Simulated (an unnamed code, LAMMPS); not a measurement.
# Charge trapping in amorphous ZrO2 (84 atoms)

Does an extra electron or hole in amorphous ZrO2 (84 atoms) stay spread out, or do the atoms trap it?

Calculated with the unnamed code; Kohn-Sham DFT, PBE, PAW (set soft_2), plane waves.

## Step 1: The starting structure

The cell holds 84 atoms: 28 Zr and 56 O. Its edges and angles: a = 10.328 Å, b = 10.328 Å, c = 10.328 Å, α = 90.0°, β = 90.0°, γ = 90.0°. 84 atoms (28 Zr, 56 O) placed at random at 5.2 g/cm³, melted at 5000 K for 10 ps at fixed volume with the Morse and Coulomb pair potential with partial charges (Pedone, Malavasi, Menziani, Cormack and Segre, J. Phys. Chem. B 110, 11780 (2006)). Quenched from 5000 K to 300 K at 50 K/ps and fixed volume, held 5 ps, then minimised at fixed cell.

What the set-up can't give: The quench rate of 50 K/ps is orders of magnitude faster than experiment, which tends to freeze in extra defects. The network of bonds at the start is that of the classical potential that made the cell, and needn't be the one that DFT or experiment would give. Sampling is at Γ alone, for a cell whose shortest periodic width is 10 Å.

## Step 2: Single point at the start

The forces at the start show how far the geometry lies from a minimum of this functional.

input.yaml

```yaml
crystal:
  lattice:
    - [10.3283, 0.0, 0.0]
    - [0.0, 10.3283, 0.0]
    - [0.0, 0.0, 10.3283]
  atoms:
    - { symbol: Zr, position: [0.81426, 0.61945, 0.71718] }
    - { symbol: Zr, position: [0.78476, 0.29047, 0.73788] }
    - { symbol: Zr, position: [0.4028, 0.15267, 0.77515] }
    - { symbol: Zr, position: [0.22722, 0.70992, 0.92026] }
    - { symbol: Zr, position: [0.02086, 0.47878, 0.14225] }
    - { symbol: Zr, position: [0.48086, 0.14279, 0.14664] }
    - { symbol: Zr, position: [0.73544, 0.95524, 0.28254] }
    - { symbol: Zr, position: [0.51035, 0.47443, 0.84536] }
    - { symbol: Zr, position: [0.40752, 0.94024, 0.4065] }
    - { symbol: Zr, position: [0.09534, 0.40051, 0.77889] }
    - { symbol: Zr, position: [0.02824, 0.04008, 0.85418] }
    - { symbol: Zr, position: [0.83548, 0.95499, 0.5825] }
    - { symbol: Zr, position: [0.4842, 0.60883, 0.46586] }
    - { symbol: Zr, position: [0.90242, 0.64036, 0.42335] }
    - { symbol: Zr, position: [0.16926, 0.73441, 0.60316] }
    - { symbol: Zr, position: [0.89522, 0.26988, 0.39751] }
    - { symbol: Zr, position: [0.93122, 0.80173, 0.03805] }
    - { symbol: Zr, position: [0.55472, 0.22542, 0.50478] }
    - { symbol: Zr, position: [0.68586, 0.4757, 0.16061] }
    - { symbol: Zr, position: [0.22096, 0.40227, 0.43391] }
    - { symbol: Zr, position: [0.52226, 0.80288, 0.72668] }
    - { symbol: Zr, position: [0.16131, 0.10183, 0.57457] }
    - { symbol: Zr, position: [0.84218, 0.20789, 0.09753] }
    - { symbol: Zr, position: [0.30933, 0.38713, 0.06015] }
    - { symbol: Zr, position: [0.54382, 0.74966, 0.11313] }
    - { symbol: Zr, position: [0.11548, 0.10628, 0.21315] }
    - { symbol: Zr, position: [0.66598, 0.02206, 0.89172] }
    - { symbol: Zr, position: [0.19924, 0.78402, 0.2323] }
    - { symbol: O, position: [0.21721, 0.45663, 0.23043] }
    - { symbol: O, position: [0.83461, 0.83764, 0.41453] }
    - { symbol: O, position: [0.75354, 0.80764, 0.14176] }
    - { symbol: O, position: [0.36079, 0.73792, 0.34169] }
    - { symbol: O, position: [0.69954, 0.46828, 0.79234] }
    - { symbol: O, position: [0.53941, 0.90546, 0.24704] }
    - { symbol: O, position: [0.88392, 0.66965, 0.89912] }
    - { symbol: O, position: [0.44425, 0.39795, 0.45003] }
    - { symbol: O, position: [0.9814, 0.22982, 0.79386] }
    - { symbol: O, position: [0.31784, 0.78814, 0.75468] }
    - { symbol: O, position: [0.3642, 0.32906, 0.8686] }
    - { symbol: O, position: [0.55329, 0.27481, 0.70582] }
    - { symbol: O, position: [0.00242, 0.29216, 0.21866] }
    - { symbol: O, position: [0.48165, 0.09956, 0.95486] }
    - { symbol: O, position: [0.09616, 0.86125, 0.92431] }
    - { symbol: O, position: [0.67713, 0.08012, 0.12501] }
    - { symbol: O, position: [0.5949, 0.57699, 0.0128] }
    - { symbol: O, position: [0.08818, 0.70832, 0.38045] }
    - { symbol: O, position: [0.15131, 0.59596, 0.77002] }
    - { symbol: O, position: [0.52877, 0.00047, 0.73672] }
    - { symbol: O, position: [0.685, 0.04302, 0.46212] }
    - { symbol: O, position: [0.23285, 0.91419, 0.51887] }
    - { symbol: O, position: [0.84883, 0.40722, 0.05495] }
    - { symbol: O, position: [0.85359, 0.96162, 0.9393] }
    - { symbol: O, position: [0.33809, 0.77658, 0.07899] }
    - { symbol: O, position: [0.92045, 0.4463, 0.69677] }
    - { symbol: O, position: [0.73386, 0.21534, 0.92458] }
    - { symbol: O, position: [0.02071, 0.94971, 0.67348] }
    - { symbol: O, position: [0.18253, 0.31646, 0.61799] }
    - { symbol: O, position: [0.2649, 0.975, 0.2646] }
    - { symbol: O, position: [0.27662, 0.57737, 0.52413] }
    - { symbol: O, position: [0.0404, 0.90228, 0.18037] }
    - { symbol: O, position: [0.50278, 0.60408, 0.69036] }
    - { symbol: O, position: [0.17065, 0.20172, 0.39054] }
    - { symbol: O, position: [0.35244, 0.5549, 0.95337] }
    - { symbol: O, position: [0.77497, 0.08333, 0.72286] }
    - { symbol: O, position: [0.57336, 0.83686, 0.927] }
    - { symbol: O, position: [0.28417, 0.19968, 0.12726] }
    - { symbol: O, position: [0.96791, 0.69677, 0.60561] }
    - { symbol: O, position: [0.2107, 0.09642, 0.7765] }
    - { symbol: O, position: [0.12402, 0.41365, 0.97906] }
    - { symbol: O, position: [0.73158, 0.59329, 0.52133] }
    - { symbol: O, position: [0.50408, 0.8088, 0.52664] }
    - { symbol: O, position: [0.57412, 0.60469, 0.27059] }
    - { symbol: O, position: [0.88483, 0.09385, 0.26935] }
    - { symbol: O, position: [0.09296, 0.66463, 0.09187] }
    - { symbol: O, position: [0.72895, 0.8088, 0.69667] }
    - { symbol: O, position: [0.00727, 0.44407, 0.42354] }
    - { symbol: O, position: [0.96334, 0.12239, 0.51576] }
    - { symbol: O, position: [0.47996, 0.13214, 0.34236] }
    - { symbol: O, position: [0.86377, 0.56944, 0.23922] }
    - { symbol: O, position: [0.74352, 0.31139, 0.2628] }
    - { symbol: O, position: [0.37636, 0.12751, 0.57114] }
    - { symbol: O, position: [0.74689, 0.29182, 0.53352] }
    - { symbol: O, position: [0.02083, 0.12709, 0.03518] }
    - { symbol: O, position: [0.50624, 0.347, 0.1144] }
kpoints:
  mp_grid: { grid: [1, 1, 1] }
hamiltonian:
  xc: pbe
scf:
  occupations: { method: fixed }
output:
  forces: true
```

Run with:

```bash
> dft run input.yaml --threads 4 --pin off --max-ram 8192MiB --backend cpu --events-out ev --progress --plain --runs-dir out
```

Numbers of over 12 decimals in the logs are rounded to 6 here.

Log:

```text
[...]
Pseudopotentials: kind: paw
Pseudopotential: Zr, paw, valence charge 12, recommended cutoff 420 eV (normal), Zr.paw
Pseudopotential: O, paw, valence charge 6, recommended cutoff 420 eV (normal), O.paw
[... 5 lines on functional and potentials left out ...]
Crystal: 84 atoms, lattice volume = 1101.759 Å³
Basis set: ecut = 420 eV, 21559 PW (Γ), exchange–correlation on 144×144×144 points (8 copies of the dense FFT grid, shifted against one another)
Bands: 420, of which v1, the nominal top of the filled ones, is band 336 counted from 1 (335 counted from 0)
Symmetry: 1 space group operations
Space group: P1 (ITA 1), of the structure as read, at distance tolerance 1.0e-4 Å
k-points: 1
[... 5 lines on functional and potentials left out ...]
Initial density: superposition of atomic densities (neutral atoms: chi_scale 0, normalization atom), corrected by the library's trained network
Initial wavefunctions: pseudopotential atomic-orbital guess
[...]
SCF iter   1: F=—  HF=-149057.381382 eV  |F-HF|=—  |Δ(HF+E_count)|=         —  Δρ=4.24e-3  dr2=1.55e-1  ethr=1.77e-3  ⟨swp⟩=4.0  Hψ=1284  notcnv=0  defer=82
preconditioner: auto → Resta (q_TF=auto, 2.512 Å⁻¹)  ε∞=4.0  [insulator: Δε(μ)=3.232 eV  Ē_g=16.098 eV  n_scr=304 (ndim 8)  ℏωp=27.8 eV  f_vac=0.045  ε∞_Penn≈4.0]
[...]
SCF iter   9: F=—  HF=-149057.367150 eV  |F-HF|=—  |Δ(HF+E_count)|=   7.14e-7  Δρ=2.84e-6  dr2=1.15e-7  ethr=1.17e-10  ⟨swp⟩=2.0  Hψ=519  notcnv=0  defer=76
SCF iter  10: F=-149057.367150 eV  HF=-149057.367150 eV  |F-HF|=3.29e-8  |Δ(HF+E_count)|=   1.14e-7  Δρ=2.54e-6  dr2=6.91e-8  ethr=1.49e-11  ⟨swp⟩=4.0  Hψ=1216  notcnv=0
SCF 1 converged in 10 iterations: F = -149057.367150 eV  dr2 = 6.91e-8
[...]
SCF converged after 10 iterations
Free energy (F): -149057.367150 eV
Harris-Foulkes:  -149057.367150 eV  (|F-HF|=3.29e-8)
Internal energy: -149057.367150 eV  (E = F + TS)
E sigma→0 (E₀):  -149057.367150 eV
Fermi energy:    8.958539 eV
--- Per-component energies (eV) ---
[...]
Σ components = -149057.367150   (vs F -149057.367150, Δ=0.00e0)
--- Forces (eV/Å), atoms counted from 1 ---
  atom   1  Zr    -0.10572602     0.48967609     1.10842176
  atom   2  Zr     0.67445634    -0.04975413     0.26187324
  atom   3  Zr    -0.10688937    -0.12114954     0.28955869
  atom   4  Zr     0.20217882     0.32415412    -0.57315372
[...]
atom  84  O     -0.02352594    -0.81150259     0.03579765
  max |Σ_I F_I| component: 8.60e-5 eV/Å
```

It took 9.1 s on 4 threads of Intel Xeon 6975P-C (Granite Rapids), shared host; peak memory 1.5 GiB; 32 s of CPU time.

The r.m.s. force at the start is 0.36 eV/Å.

## Step 3: Relaxation

With the cell held, the atoms are moved downhill towards a nearby minimum.

input.yaml

```yaml
crystal:
  lattice:
    - [10.3283, 0.0, 0.0]
    - [0.0, 10.3283, 0.0]
    - [0.0, 0.0, 10.3283]
  atoms:
    [... the 84 atom lines of step 2 ...]
kpoints:
  mp_grid: { grid: [1, 1, 1] }
hamiltonian:
  xc: pbe
scf:
  occupations: { method: fixed }
output:
  forces: true
relax:
  f_tol: 0.05
  max_steps: 120
```

Log:

```text
[...]
Crystal: 84 atoms, lattice volume = 1101.759 Å³
Basis set: ecut = 420 eV, 21559 PW (Γ), exchange–correlation on 144×144×144 points (8 copies of the dense FFT grid, shifted against one another)
Bands: 420, of which v1, the nominal top of the filled ones, is band 336 counted from 1 (335 counted from 0)
Symmetry: 1 space group operations
[...]
k-points: 1
[...]
SCF iter   1: F=—  HF=-149057.381382 eV  |F-HF|=—  |Δ(HF+E_count)|=         —  Δρ=4.24e-3  dr2=1.55e-1  ethr=1.77e-3  ⟨swp⟩=4.0  Hψ=1284  notcnv=0  defer=82
[...]
SCF iter   5: F=—  HF=-149057.367151 eV  |F-HF|=—  |Δ(HF+E_count)|=   2.39e-4  Δρ=1.58e-4  dr2=2.56e-4  ethr=6.95e-8  ⟨swp⟩=2.0  Hψ=570  notcnv=0  defer=82
SCF iter   6: F=-149057.367143 eV  HF=-149057.367133 eV  |F-HF|=9.93e-6  |Δ(HF+E_count)|=   1.84e-5  Δρ=4.68e-5  dr2=2.16e-5  ethr=9.30e-9  ⟨swp⟩=2.0  Hψ=1304  notcnv=0
SCF 1 converged in 6 iterations: F = -149057.367143 eV  dr2 = 2.16e-5
[...]
relax step   1: F+E_penalty+E_count = -149057.36714299 eV  Δ(F+E_penalty+E_count) = +0.000e0 eV  max|allowed force component| = 1.108e0 eV/Å  Δτ_max = 0.0000 Å  (6 SCF iters, dr2 threshold 6.25e-5 eV, accepted)
[...]
relax step   2: F+E_penalty+E_count = -149058.12150742 eV  Δ(F+E_penalty+E_count) = -7.544e-1 eV  max|allowed force component| = 1.052e0 eV/Å  Δτ_max = 0.1131 Å  (7 SCF iters, dr2 threshold 7.67e-5 eV, accepted)
[...]
relax step   3: F+E_penalty+E_count = -149058.56277350 eV  Δ(F+E_penalty+E_count) = -4.413e-1 eV  max|allowed force component| = 6.888e-1 eV/Å  Δτ_max = 0.0519 Å  (5 SCF iters, dr2 threshold 6.92e-5 eV, accepted)
relax step   4: F+E_penalty+E_count = -149059.02748114 eV  Δ(F+E_penalty+E_count) = -4.647e-1 eV  max|allowed force component| = 3.716e-1 eV/Å  Δτ_max = 0.2000 Å  (7 SCF iters, dr2 threshold 1.00e-4 eV, accepted)
relax step   5: F+E_penalty+E_count = -149059.15069455 eV  Δ(F+E_penalty+E_count) = -1.232e-1 eV  max|allowed force component| = 1.472e-1 eV/Å  Δτ_max = 0.2000 Å  (7 SCF iters, dr2 threshold 4.02e-5 eV, accepted)
relax step   6: F+E_penalty+E_count = -149059.13667304 eV  Δ(F+E_penalty+E_count) = +1.402e-2 eV  max|allowed force component| = 2.499e-1 eV/Å  Δτ_max = 0.2000 Å  (8 SCF iters, dr2 threshold 3.40e-6 eV, rejected (line search))
relax step   7: F+E_penalty+E_count = -149059.18021707 eV  Δ(F+E_penalty+E_count) = -2.952e-2 eV  max|allowed force component| = 7.081e-2 eV/Å  Δτ_max = 0.0678 Å  (9 SCF iters, accepted)
[...]
relax step   8: F+E_penalty+E_count = -149059.18304725 eV  Δ(F+E_penalty+E_count) = -2.830e-3 eV  max|allowed force component| = 3.850e-2 eV/Å  Δτ_max = 0.0181 Å  (7 SCF iters, accepted)
SCF converged after 7 iterations
Free energy (F): -149059.183047 eV
[...]
Internal energy: -149059.183047 eV  (E = F + TS)
E sigma→0 (E₀):  -149059.183047 eV
Fermi energy:    8.783762 eV
[...]
Σ components = -149059.183047   (vs F -149059.183047, Δ=0.00e0)
--- Forces (eV/Å), atoms counted from 1 ---
  atom   1  Zr     0.00893296     0.01499741     0.01062035
  atom   2  Zr    -0.02003952     0.00306185    -0.00560926
  atom   3  Zr    -0.00411915    -0.00729203     0.00388719
  atom   4  Zr     0.00403600    -0.00574489     0.02026647
[...]
atom  84  O     -0.00982639    -0.00358307     0.00671367
  max |Σ_I F_I| component: 8.81e-5 eV/Å
--- Relaxed structure (8 steps of the walk, 7 accepted, 0 SCFs on fresh bases) ---
  F+E_penalty+E_count = -149059.18304725 eV   max|allowed force component| = 3.850e-2 eV/Å
  atoms:
    - { symbol: Zr, position: [0.823251, 0.618196, 0.727364] }
    - { symbol: Zr, position: [0.801950, 0.292919, 0.742485] }
    - { symbol: Zr, position: [0.398434, 0.149748, 0.767989] }
    - { symbol: Zr, position: [0.232930, 0.704655, 0.910412] }
[...]
- { symbol: O, position: [0.503536, 0.352387, 0.110231] }
```

Elapsed: 44 s, on 4 threads; peak memory 1.5 GiB; 2.7 min of CPU time.

The relaxation converged after 8 steps, 1.82 eV below its start, with a largest force component of 0.038 eV/Å.

(Part 1 of 4 ends here.)

[Logs are printed without paths, hosts, clocks, repeated set-up lines and the standing remarks that a program may print on its own settings, such as how far it seeks lower states.]

[Hosts, paths, dates, database ids (printed as entryN), source tags and the programs' standing remarks are cut or masked in the printed files.]
